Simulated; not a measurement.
# Angle-resolved view of the (100) face of hcp Tl (8-atom slab)

How far below the vacuum do the levels of the (100) face of hcp Tl (8-atom slab) lie, and where along the normal do they sit?

Calculated with an electronic-structure code; DFT, PBE, plane-wave PAW, default files, scalar-relativistic, in the first sound run; inputs show where later runs differ.

## (1) The starting structure

Symmetry: P6_3/mmc, No. 194, hexagonal system. Conventional cell: a = 3.456 Å, b = 3.456 Å, c = 5.525 Å, α = 90.00°, β = 90.00°, γ = 120.00°. Tl has 12 Tl at 3.41 to 3.46 Å nearest.

## (2) The crystal that the slab is cut from

The crystal itself, as given and without relaxation, is the reference for what the surface changes.

File input.yaml:

```yaml
crystal:
  lattice:
    - [3.456, 0.0, 0.0]
    - [-1.728, 2.9929837955, 0.0]
    - [0.0, 0.0, 5.525]
  atoms:
    - { symbol: Tl, position: [0.6666666667, 0.3333333333, 0.75] }
    - { symbol: Tl, position: [0.3333333333, 0.6666666667, 0.25] }
kpoints:
  mp_grid: { grid: [12, 12, 8] }
scf:
  occupations: { method: fermi_dirac, width: 0.05 }
  n_extra_bands: 12
hamiltonian:
  xc: pbe
  pseudopotentials: { kind: paw }
output:
  forces: true
  stress: true
  efg: { contact_densities: true }
  dos:
    projected: true
    de: 0.05
    e_range: [-30, 12]
    nscf_kmesh: { grid: [18, 18, 10] }
```

The run is started by

```
$ dft run input.yaml --threads 4 --pin off --max-ram 12288MiB --backend cpu --events-out ev --progress --plain --runs-dir out
```

Numbers of over 12 decimals in the logs are rounded to 6 here.

Output:

```text
scf.n_extra_bands = 12 over 13 filled bands (N_el = 26.0): the run solves 25 bands
Tl: output.efg is read without spin–orbit coupling, which moves field gradients at and beside such atoms by some per cent and up to a factor of two; PAW files take it under magnetization.noncollinear and magnetization.spin_orbit
Engine: dft, aarch64-unknown-linux-gnu
Pseudopotentials: kind: paw
Pseudopotential: Tl, paw, valence charge 13, recommended cutoff 420 eV (normal), Tl.paw
Functional definition: PBE
  parameter kappa = 0.804
  parameter beta = 0.066725
  exchange = pbe_x(kappa = kappa, mu = beta*pi^2/3)
  correlation = pbe_c(beta = beta)
Crystal: 2 atoms, lattice volume = 57.149 Å³
Basis set: ecut = 420 eV, 1105 PW (Γ), exchange–correlation on 48×48×80 points (8 copies of the dense FFT grid, shifted against one another)
Bands: 25, of which v1, the nominal top of the filled ones, is band 13 counted from 1 (12 counted from 0)
Symmetry: 24 space group operations
Space group: P63/mmc (ITA 194), of the structure as read, at distance tolerance 3.9e-5 Å
k-points: 95 of 1152
Non-local potential: Tl, projectors of the file, l = 0: 2, l = 1: 2, l = 2: 2, l = 3: 1
PAW form: soft (Blöchl's): semilocal exchange-correlation on the pseudo side does not see the compensation charge
PAW one-centre angular grid: Tl, 590 points (default); XC on 64 Gauss nodes
Initial density: superposition of atomic densities (neutral atoms: chi_scale 0, normalization atom), corrected by the library's trained network
Initial wavefunctions: pseudopotential atomic-orbital guess
Functional: x = pbe(κ = 0.804, μ = 0.219515), c = pbe(β = 0.066725)
SCF iter   1: F=—  HF=-22888.252904 eV  |F-HF|=—  |Δ(HF+E_count)|=         —  Δρ=5.36e-4  dr2=1.65e-4  ethr=1.77e-3  ⟨swp⟩=5.9  Hψ=11886  notcnv=0  defer=117
preconditioner: auto → Kerker (q_TF=auto, 2.393 Å⁻¹)  [metal: Δε(μ)=0.045 eV  Ē_g=19.580 eV  σ=0.050 eV  W_gap=0.22  n_scr=22 (ndim 8)  ℏωp=25.0 eV  f_vac=0.000  D(μ)=0.86/eV (n_scr^D=2)]
SCF iter   2: F=—  HF=-22888.251399 eV  |F-HF|=—  |Δ(HF+E_count)|=   1.50e-3  Δρ=3.85e-4  dr2=9.83e-5  ethr=6.36e-7  ⟨swp⟩=2.3  Hψ=4300  notcnv=0  defer=300
SCF iter   3: F=—  HF=-22888.251436 eV  |F-HF|=—  |Δ(HF+E_count)|=   3.63e-5  Δρ=8.24e-5  dr2=5.23e-6  ethr=3.78e-7  ⟨swp⟩=2.9  Hψ=3139  notcnv=0  defer=300
SCF iter   4: F=—  HF=-22888.251434 eV  |F-HF|=—  |Δ(HF+E_count)|=   1.20e-6  Δρ=4.55e-5  dr2=1.09e-6  ethr=2.01e-8  ⟨swp⟩=2.4  Hψ=3129  notcnv=0  defer=300
SCF iter   5: F=—  HF=-22888.251435 eV  |F-HF|=—  |Δ(HF+E_count)|=   1.12e-7  Δρ=2.14e-5  dr2=2.48e-7  ethr=4.18e-9  ⟨swp⟩=1.1  Hψ=1903  notcnv=0  defer=300
SCF iter   6: F=-22888.251435 eV  HF=-22888.251435 eV  |F-HF|=6.15e-10  |Δ(HF+E_count)|=   3.23e-8  Δρ=3.72e-6  dr2=1.03e-8  ethr=3.85e-10  ⟨swp⟩=9.2  Hψ=10888  notcnv=0
SCF 1 converged in 6 iterations: F = -22888.251435 eV  dr2 = 1.03e-8
  greatest PAW one-centre occupation: 0.962 electrons in one spin orbital (limit 2), on the Tl atom at site 1 (counted from 0), in its partial waves of l = 2
NSCF: frozen V_eff on 222 k-points
SCF converged after 6 iterations
Free energy (F): -22888.251435 eV
Harris-Foulkes:  -22888.251435 eV  (|F-HF|=6.15e-10)
Internal energy: -22888.244493 eV  (E = F + TS)
E sigma→0 (E₀):  -22888.247964 eV
Entropy (-TS):   -0.006942 eV (-3.471 meV/atom)
Fermi energy:    10.468536 eV
--- Per-component energies (eV) ---
  E_band       = 16.347473
  E_kinetic    = 667.880580
  E_local      = -1747.368258  (includes V_loc(G=0)·N_el)
  E_nonlocal   = 634.277132
  E_hartree    = 645.862577
  E_xc         = -461.934412
  E_vxc        = -284.926616  (∫ρ·V_xc dr)
  E_paw        = -20328.152016  (= ΣΔE_a)
  E_vpaw       = -545.237164  (= ΣTr[D̂ρ^β])
  E_aug_tail   = 0.000067  (compensation charges beyond the density's cutoff)
  E_ewald      = -2298.810164
  E_smearing   = -0.006942  (= −TS)
  E_closure    = 0.000000  (closes the sum)
  Σ components = -22888.251435   (vs F -22888.251435, Δ=0.00e0)
--- Forces (eV/Å), atoms counted from 1 ---
  atom   1  Tl     0.00000000    -0.00000000     0.00000000
  atom   2  Tl     0.00000000     0.00000000     0.00000000
  max |Σ_I F_I| component: 2.31e-18 eV/Å
--- Stress (GPa, compression-positive) ---
        3.269396       0.000000       0.000000
        0.000000       3.269396       0.000000
        0.000000       0.000000       3.070310
  P = ⅓ Tr σ = 3.2030 GPa (32.030 kbar)
--- PAW observables at the nuclei: V_zz in 10²¹ V/m², potentials from the cell's mean, atoms counted from 1 ---
  atom   1  Tl V_zz =    -1.393026   η = 0.0000   by run symmetry: allowed
            electrostatic potential = -17135.840045 V   contact ρ = 15283751.034824 e/Å³
  atom   2  Tl V_zz =    -1.393026   η = 0.0000   by run symmetry: allowed
            electrostatic potential = -17135.840045 V   contact ρ = 15283751.034824 e/Å³
--- Band table (eV; the first three rows and the last of 95) ---
  k-point 0: bands = [... 9 lower, -0.6899, 0.3814, 5.3242, 7.5835, 18.4097, 18.4097, 20.4883, 20.4883, ... 8 higher]
  k-point 1: bands = [... 9 lower, -0.6955, 0.4670, 4.6700, 8.4077, 18.4785, 18.4785, 20.1916, 20.4064, ... 8 higher]
  k-point 2: bands = [... 9 lower, -0.7140, 0.7299, 3.6158, 9.9710, 18.1008, 18.6793, 18.6793, 20.1674, ... 8 higher]
  k-point 94: bands = [... 9 lower, -0.6787, 6.3575, 6.3575, 9.5159, 9.5159, 10.6356, 10.6356, 18.0876, ... 8 higher]
```

Run time: 5.7 s. Hardware: 4 threads of Arm Neoverse V2, shared host; peak memory 0.44 GiB.

Numbers from this step:

```yaml
free_energy: -22888.2514 eV
energy_at_zero_smearing: -22888.2480 eV
smearing_term_ts: 0.006942 eV
fermi_energy: 10.47 eV
symmetry_operations: 24
pressure: 3.203 GPa
zero_of_energy: Fermi level
share_of_occupied_states_in_no_projected_shell: 0.0015 of the occupied states in the window
dos_at_the_fermi_level: 0.7535 states/eV/cell
```

The spectra weight each projected shell by its atomic cross section (Dirac–Hartree–Slater) and angular factor, for linear light with the analyser at 0° from the polarisation. Broadening, on top of any smearing of the DOS itself: a Gaussian of 0.3 eV and a Lorentzian of 0.1 eV plus 0.05 times the binding energy (full widths), Fermi edge at 20 K. Curves are cut 10 eV under the photon energy, above any shell that the free atom's threshold puts out of reach, or at the lower edge of the window: 10.3 eV at 21.2 eV, 13.4 eV at 100 eV, 13.4 eV at 1486.7 eV and 13.4 eV at 8047.8 eV. Dipole terms alone, which is rough above 3 keV; no background, satellites or final-state effects.

Share of each shell in the spectrum's area (%), by photon energy:

| shell | 21.2 eV | 100 eV | 1486.7 eV | 8047.8 eV |
| --- | --- | --- | --- | --- |
| Tl 6s | 19.1 | 0.5 | 2.4 | 7.3 |
| Tl 6p | 80.9 | 0.3 | 0.9 | 2.5 |
| Tl 5d | 0.0 | 99.2 | 96.7 | 90.2 |

At this lattice the functional leaves a pressure of 3.2 GPa, which widens the bands against the functional's own equilibrium. At the Fermi level the DOS is 0.75 states/eV a cell, and on the broadened curves Tl 6p holds 73 % of the total there.

## (3) Relaxing the atoms

System of this step: Tl. The cell holds 8 atoms: 8 Tl. Cell: a = 3.456 Å, b = 5.525 Å, c = 23.974 Å, α = 90.0°, β = 90.0°, γ = 90.0°. It derives from Tl. How the cell was made: stoichiometric; both faces alike. Regions: L1, 1 atom (1 Tl); L2, 1 atom (1 Tl); L3, 1 atom (1 Tl); mid, 2 atoms (2 Tl); rest, 3 atoms (3 Tl). Vacuum lies along c.

The cut or typed positions aren't at rest, and spectra shift with geometry, so the relaxation comes first. 2 atoms are held to stand for the bulk.

File input.yaml:

```yaml
crystal:
  lattice:
    - [3.456, 0.0, 0.0]
    - [0.0, 5.525, 0.0]
    - [0.0, 0.0, 23.9742739168]
  atoms:
    - { symbol: Tl, position: [0.5, 0.75, 0.728876043] }
    - { symbol: Tl, position: [0.5, 0.25, 0.645648391] }
    - { symbol: Tl, position: [1.0, 0.75, 0.604034565] }
    - { symbol: Tl, position: [1.0, 0.25, 0.520806913] }
    - { symbol: Tl, position: [0.5, 0.75, 0.479193087] }
    - { symbol: Tl, position: [0.5, 0.25, 0.395965435] }
    - { symbol: Tl, position: [1.0, 0.75, 0.354351609] }
    - { symbol: Tl, position: [1.0, 0.25, 0.271123957] }
kpoints:
  mp_grid: { grid: [10, 6, 1] }
scf:
  occupations: { method: fermi_dirac, width: 0.05 }
  n_extra_bands: 8
hamiltonian:
  xc: pbe
  pseudopotentials: { kind: paw }
output:
  forces: true
  write_potential: true
  volumetric_format: []
relax:
  f_tol: 0.03
  max_steps: 45
  constraints: [{ sites: [3, 4] }]
```

Output:

```text
[...]
Crystal: 8 atoms, lattice volume = 457.774 Å³
Basis set: ecut = 420 eV, 8961 PW (Γ), exchange–correlation on 48×80×324 points (8 copies of the dense FFT grid, shifted against one another)
Bands: 60, of which v1, the nominal top of the filled ones, is band 52 counted from 1 (51 counted from 0)
Symmetry: 8 space group operations
[...]
k-points: 24 of 60
[...]
SCF iter   1: F=—  HF=-91552.260503 eV  |F-HF|=—  |Δ(HF+E_count)|=         —  Δρ=1.24e-3  dr2=9.32e-2  ethr=1.77e-3  ⟨swp⟩=6.7  Hψ=5948  notcnv=0  defer=1
[...]
SCF iter   6: F=-91552.254545 eV  HF=-91552.254545 eV  |F-HF|=6.12e-7  |Δ(HF+E_count)|=   9.32e-7  Δρ=1.34e-5  dr2=2.08e-6  ethr=1.79e-8  ⟨swp⟩=8.7  Hψ=13189  notcnv=0
SCF 1 converged in 6 iterations: F = -91552.254545 eV  dr2 = 2.08e-6
[...]
relax step   1: F+E_penalty+E_count = -91552.25454475 eV  Δ(F+E_penalty+E_count) = +0.000e0 eV  max|allowed force component| = 3.260e-1 eV/Å  Δτ_max = 0.0000 Å  (6 SCF iters, dr2 threshold 2.25e-5 eV, accepted)
[...]
iter 1 solved again at ethr=4.09e-5 eV; its pass at ethr=3.10e-3 eV (dr2=4.25e-2 eV) is discarded
[...]
SCF iter   5: F=-91552.334610 eV  HF=-91552.334613 eV  |F-HF|=2.99e-6  |Δ(HF+E_count)|=   1.02e-6  Δρ=2.14e-5  dr2=4.64e-6  ethr=6.39e-9  ⟨swp⟩=10.7  Hψ=14486  notcnv=0
SCF 2 converged in 5 iterations: F = -91552.334610 eV  dr2 = 4.64e-6
relax step   2: F+E_penalty+E_count = -91552.33460961 eV  Δ(F+E_penalty+E_count) = -8.006e-2 eV  max|allowed force component| = 1.665e-1 eV/Å  Δτ_max = 0.1675 Å  (5 SCF iters, dr2 threshold 6.64e-6 eV, accepted)
SCF iter   1: F=—  HF=-91552.368324 eV  |F-HF|=—  |Δ(HF+E_count)|=         —  Δρ=1.48e-3  dr2=2.44e-2  ethr=3.52e-4  ⟨swp⟩=5.0  Hψ=4137  notcnv=0  defer=23
[...]
SCF iter   6: F=-91552.366164 eV  HF=-91552.366164 eV  |F-HF|=2.02e-8  |Δ(HF+E_count)|=   5.56e-7  Δρ=5.21e-6  dr2=1.82e-7  ethr=1.67e-9  ⟨swp⟩=10.0  Hψ=12105  notcnv=0
SCF 3 converged in 6 iterations: F = -91552.366164 eV  dr2 = 1.82e-7
relax step   3: F+E_penalty+E_count = -91552.36616424 eV  Δ(F+E_penalty+E_count) = -3.155e-2 eV  max|allowed force component| = 3.170e-2 eV/Å  Δτ_max = 0.1649 Å  (6 SCF iters, dr2 threshold 1.73e-6 eV, accepted)
SCF iter   1: F=—  HF=-91552.367929 eV  |F-HF|=—  |Δ(HF+E_count)|=         —  Δρ=4.59e-4  dr2=4.12e-3  ethr=1.85e-5  ⟨swp⟩=3.8  Hψ=3689  notcnv=0  defer=24
[...]
SCF iter   6: F=-91552.367722 eV  HF=-91552.367722 eV  |F-HF|=2.69e-9  |Δ(HF+E_count)|=   1.11e-7  Δρ=1.73e-6  dr2=1.79e-8  ethr=9.62e-11  ⟨swp⟩=7.4  Hψ=11537  notcnv=0
SCF 4 converged in 6 iterations: F = -91552.367722 eV  dr2 = 1.79e-8
relax step   4: F+E_penalty+E_count = -91552.36772192 eV  Δ(F+E_penalty+E_count) = -1.558e-3 eV  max|allowed force component| = 8.880e-3 eV/Å  Δτ_max = 0.0436 Å  (6 SCF iters, accepted)
NSCF: frozen V_eff on 24 k-points
the band table was solved once a step of the walk had ended and its energy, with any forces and stress, was formed, with the checks that follow a solve (6131 applications of the Hamiltonian). They found nothing against the state; the energy, forces and stress were not computed again (output.eigenvalues in the input reference)
WARN: The output density's exchange-correlation potential varies sharply where the density is thin. Do not read a vacuum level from v_tot or v_xc, or from such a field of the output density. On a cell that repeats whose density bears no net charge and no dipole along the vacuum's axis use v_es (v_loc + v_h of the components); under efield.dipole_correction with no amplitude use v_es + v_field, which holds any externa [...]
SCF converged after 6 iterations
Free energy (F): -91552.367722 eV
[...]
Internal energy: -91552.327963 eV  (E = F + TS)
E sigma→0 (E₀):  -91552.347842 eV
Entropy (-TS):   -0.039759 eV (-4.970 meV/atom)
Fermi energy:    3.429118 eV
[...]
--- Forces (eV/Å), atoms counted from 1 ---
  atom   1  Tl     0.00000000     0.00000000     0.00478572
  atom   2  Tl     0.00000000     0.00000000     0.00434836
  atom   3  Tl     0.00000000     0.00000000    -0.00887972
  atom   4  Tl     0.00000000     0.00000000     0.13481986
  atom   5  Tl     0.00000000     0.00000000    -0.13481986
  atom   6  Tl     0.00000000     0.00000000     0.00887972
  atom   7  Tl     0.00000000     0.00000000    -0.00434836
  atom   8  Tl     0.00000000     0.00000000    -0.00478572
  max |Σ_I F_I| component: 1.21e-17 eV/Å
--- Band table (eV; the first three rows and the last of 24) ---
  k-point 0: bands = [... 48 lower, 1.2691, 1.9898, 2.6289, 2.9538, 3.7027, 4.1248, 4.9616, 5.2519, ... 4 higher]
  k-point 1: bands = [... 48 lower, 1.9331, 2.4737, 2.6852, 3.0242, 3.6768, 4.0202, 4.7627, 5.4452, ... 4 higher]
  k-point 2: bands = [... 48 lower, 1.7407, 2.0702, 3.0961, 3.2968, 4.5321, 4.5693, 5.3152, 5.9295, ... 4 higher]
  k-point 23: bands = [... 48 lower, 1.8484, 1.8484, 1.9131, 1.9131, 2.6166, 2.6166, 3.0638, 3.0638, ... 4 higher]
--- Relaxed structure (4 steps of the walk, 4 accepted, 0 SCFs on fresh bases) ---
  F+E_penalty+E_count = -91552.36772192 eV   max|allowed force component| = 8.880e-3 eV/Å
  atoms:
    - { symbol: Tl, position: [0.5, 0.75, 0.737809] }
    - { symbol: Tl, position: [0.5, 0.250000, 0.661331] }
    - { symbol: Tl, position: [1.0, 0.75, 0.608222] }
    - { symbol: Tl, position: [1.0, 0.250000, 0.520807] }
    - { symbol: Tl, position: [0.5, 0.75, 0.479193] }
    - { symbol: Tl, position: [0.5, 0.250000, 0.391778] }
    - { symbol: Tl, position: [1.0, 0.75, 0.338669] }
    - { symbol: Tl, position: [1.0, 0.250000, 0.262191] }
```

Elapsed: 31 s, on 4 threads; peak memory 1.1 GiB.

The steps of the relaxation:

| step | energy less that of the first step (eV) | largest force component (eV/Å) |
| --- | --- | --- |
| 1 | 0.0000 | 0.3260 |
| 2 | -0.0801 | 0.1665 |
| 3 | -0.1116 | 0.0317 |
| 4 | -0.1132 | 0.0089 |

Forces are held to the 8 operations that the run works with; a distortion that breaks them can't arise in this run.

The atoms that moved most (Å):

| atom | dx | dy | dz | length |
| --- | --- | --- | --- | --- |
| Tl7 | 0.000 | 0.000 | -0.376 | 0.376 |
| Tl2 | 0.000 | 0.000 | 0.376 | 0.376 |
| Tl8 | 0.000 | 0.000 | -0.214 | 0.214 |
| Tl1 | 0.000 | 0.000 | 0.214 | 0.214 |
| Tl6 | 0.000 | 0.000 | -0.100 | 0.100 |
| Tl3 | 0.000 | 0.000 | 0.100 | 0.100 |

Numbers from this step:

- free energy: -91552.3677 eV
- energy at zero smearing: -91552.3478 eV
- smearing term TS: 0.03976 eV
- Fermi energy: 3.429 eV
- symmetry operations: 8
- work function, upper face: 3.556 eV
- work function, lower face: 3.556 eV

The relaxation ends 14 meV an atom lower, with a largest force component of 0.0089 eV/Å on the free atoms.

## (4) Bands by layer

The main run: bands along the zone's path, each state's share in the top and middle regions, the DOS and the planar potential.

File input.yaml:

```yaml
crystal:
  lattice:
    - [3.456, 0.0, 0.0]
    - [0.0, 5.525, 0.0]
    - [0.0, 0.0, 23.9742739168]
  atoms:
    - { symbol: Tl, position: [0.5, 0.75, 0.7378088636] }
    - { symbol: Tl, position: [0.5, 0.25, 0.6613314391] }
    - { symbol: Tl, position: [1.0, 0.75, 0.6082223439] }
    - { symbol: Tl, position: [1.0, 0.25, 0.520806913] }
    - { symbol: Tl, position: [0.5, 0.75, 0.479193087] }
    - { symbol: Tl, position: [0.5, 0.25, 0.3917776561] }
    - { symbol: Tl, position: [1.0, 0.75, 0.3386685609] }
    - { symbol: Tl, position: [1.0, 0.25, 0.2621911364] }
kpoints:
  mp_grid: { grid: [12, 8, 1] }
scf:
  occupations: { method: fermi_dirac, width: 0.05 }
  n_extra_bands: 16
hamiltonian:
  xc: pbe
  pseudopotentials: { kind: paw }
output:
  forces: true
  write_potential: true
  volumetric_format: []
  efg: { contact_densities: true }
  dos:
    projected: true
    de: 0.05
    e_range: [-30, 12]
    method: { smearing: { sigma: 0.15, scheme: gaussian } }
  eigenstates:
    kpoints:
      - [0.5, 0.0, 0.0]
      - [0.46428571, 0.0, 0.0]
      - [0.42857143, 0.0, 0.0]
      - [0.39285714, 0.0, 0.0]
      - [0.35714286, 0.0, 0.0]
      - [0.32142857, 0.0, 0.0]
      # [... 40 more points ...]
      - [0.5, 0.1, 0.0]
      - [0.5, 0.05, 0.0]
    e_range: [-8.0, 4.0]
    unfold:
      supercell_matrix: [[1, 0, 0], [0, 1, 0], [0, 0, 1]]
      layers:
        axis: 3
        edges: [0.095345, 0.365224, 0.396967, 0.603033, 0.634776, 0.904654]
```

Output:

```text
[...]
Crystal: 8 atoms, lattice volume = 457.774 Å³
Basis set: ecut = 420 eV, 8961 PW (Γ), exchange–correlation on 48×80×324 points (8 copies of the dense FFT grid, shifted against one another)
Bands: 68, of which v1, the nominal top of the filled ones, is band 52 counted from 1 (51 counted from 0)
Symmetry: 8 space group operations
[...]
k-points: 35 of 96
[...]
SCF iter   1: F=—  HF=-91552.313366 eV  |F-HF|=—  |Δ(HF+E_count)|=         —  Δρ=1.23e-3  dr2=1.48e-1  ethr=1.77e-3  ⟨swp⟩=6.1  Hψ=10032  notcnv=0  defer=58
[...]
SCF iter   7: F=-91552.303176 eV  HF=-91552.303176 eV  |F-HF|=5.12e-9  |Δ(HF+E_count)|=   1.86e-8  Δρ=2.51e-6  dr2=5.41e-8  ethr=9.62e-11  ⟨swp⟩=17.2  Hψ=19998  notcnv=0
SCF 1 converged in 7 iterations: F = -91552.303176 eV  dr2 = 5.41e-8
[...]
SCF converged after 7 iterations
Free energy (F): -91552.303176 eV
[...]
Internal energy: -91552.251645 eV  (E = F + TS)
E sigma→0 (E₀):  -91552.277411 eV
Entropy (-TS):   -0.051531 eV (-6.441 meV/atom)
Fermi energy:    3.457908 eV
[...]
--- Forces (eV/Å), atoms counted from 1 ---
  atom   1  Tl     0.00000000     0.00000000     0.04335634
  atom   2  Tl     0.00000000     0.00000000     0.05120932
  atom   3  Tl     0.00000000     0.00000000    -0.06260498
  atom   4  Tl     0.00000000     0.00000000     0.15712266
  atom   5  Tl     0.00000000     0.00000000    -0.15712266
  atom   6  Tl     0.00000000     0.00000000     0.06260498
  atom   7  Tl     0.00000000     0.00000000    -0.05120932
  atom   8  Tl     0.00000000     0.00000000    -0.04335634
  max |Σ_I F_I| component: 6.94e-18 eV/Å
[...]
atom   1  Tl V_zz =    -9.497653   η = 0.7244   by run symmetry: allowed
            electrostatic potential = -17126.028973 V   contact ρ = 15283812.678174 e/Å³
  atom   2  Tl V_zz =   -11.016263   η = 0.4587   by run symmetry: allowed
            electrostatic potential = -17126.175423 V   contact ρ = 15283748.318580 e/Å³
  atom   3  Tl V_zz =    +3.756373   η = 0.1054   by run symmetry: allowed
            electrostatic potential = -17126.321230 V   contact ρ = 15283740.481488 e/Å³
  atom   4  Tl V_zz =    -0.659593   η = 0.6383   by run symmetry: allowed
            electrostatic potential = -17126.256821 V   contact ρ = 15283747.758000 e/Å³
  atom   5  Tl V_zz =    -0.659593   η = 0.6383   by run symmetry: allowed
            electrostatic potential = -17126.256821 V   contact ρ = 15283747.758000 e/Å³
  atom   6  Tl V_zz =    +3.756373   η = 0.1054   by run symmetry: allowed
            electrostatic potential = -17126.321230 V   contact ρ = 15283740.481488 e/Å³
  atom   7  Tl V_zz =   -11.016263   η = 0.4587   by run symmetry: allowed
            electrostatic potential = -17126.175423 V   contact ρ = 15283748.318580 e/Å³
  atom   8  Tl V_zz =    -9.497653   η = 0.7244   by run symmetry: allowed
            electrostatic potential = -17126.028973 V   contact ρ = 15283812.678174 e/Å³
--- Band table (eV; the first three rows and the last of 35) ---
  k-point 0: bands = [... 48 lower, 1.2281, 1.9612, 2.6049, 2.9286, 3.6946, 4.1063, 4.9550, 5.2496, ... 12 higher]
  k-point 1: bands = [... 48 lower, 1.8996, 2.1323, 2.4108, 3.2946, 3.6164, 3.9158, 4.7110, 5.3441, ... 12 higher]
  k-point 2: bands = [... 48 lower, 1.7753, 2.4666, 3.0911, 3.3227, 3.4706, 4.3158, 5.1412, 5.6634, ... 12 higher]
  k-point 34: bands = [... 48 lower, 1.8169, 1.8169, 1.8774, 1.8774, 2.5845, 2.5845, 3.0704, 3.0704, ... 12 higher]
```

Run time: 37 s. Hardware: 4 threads; peak memory 1.6 GiB.

Numbers from this step:

- free energy: -91552.3032 eV
- energy at zero smearing: -91552.2774 eV
- smearing term TS: 0.05153 eV
- Fermi energy: 3.458 eV
- share of occupied states in no projected shell: 0.0014 of the occupied states in the window
- DOS at the Fermi level: 6.243 states/eV/cell
- work function, upper face: 3.554 eV
- work function, lower face: 3.554 eV

[end of part 1 of 3]

[Logs are printed without paths, hosts, clocks, repeated set-up lines and the standing remarks that a program may print on its own settings, such as how far it seeks lower states.]

[Hosts, paths, dates, database ids (printed as entryN), source tags and the programs' standing remarks are cut or masked in the printed files.]

[Maps of the electrostatic potential energy from the program leave out the sawtooth potential of an applied field or a dipole correction, so their vacuum need not be flat; work functions include it.]
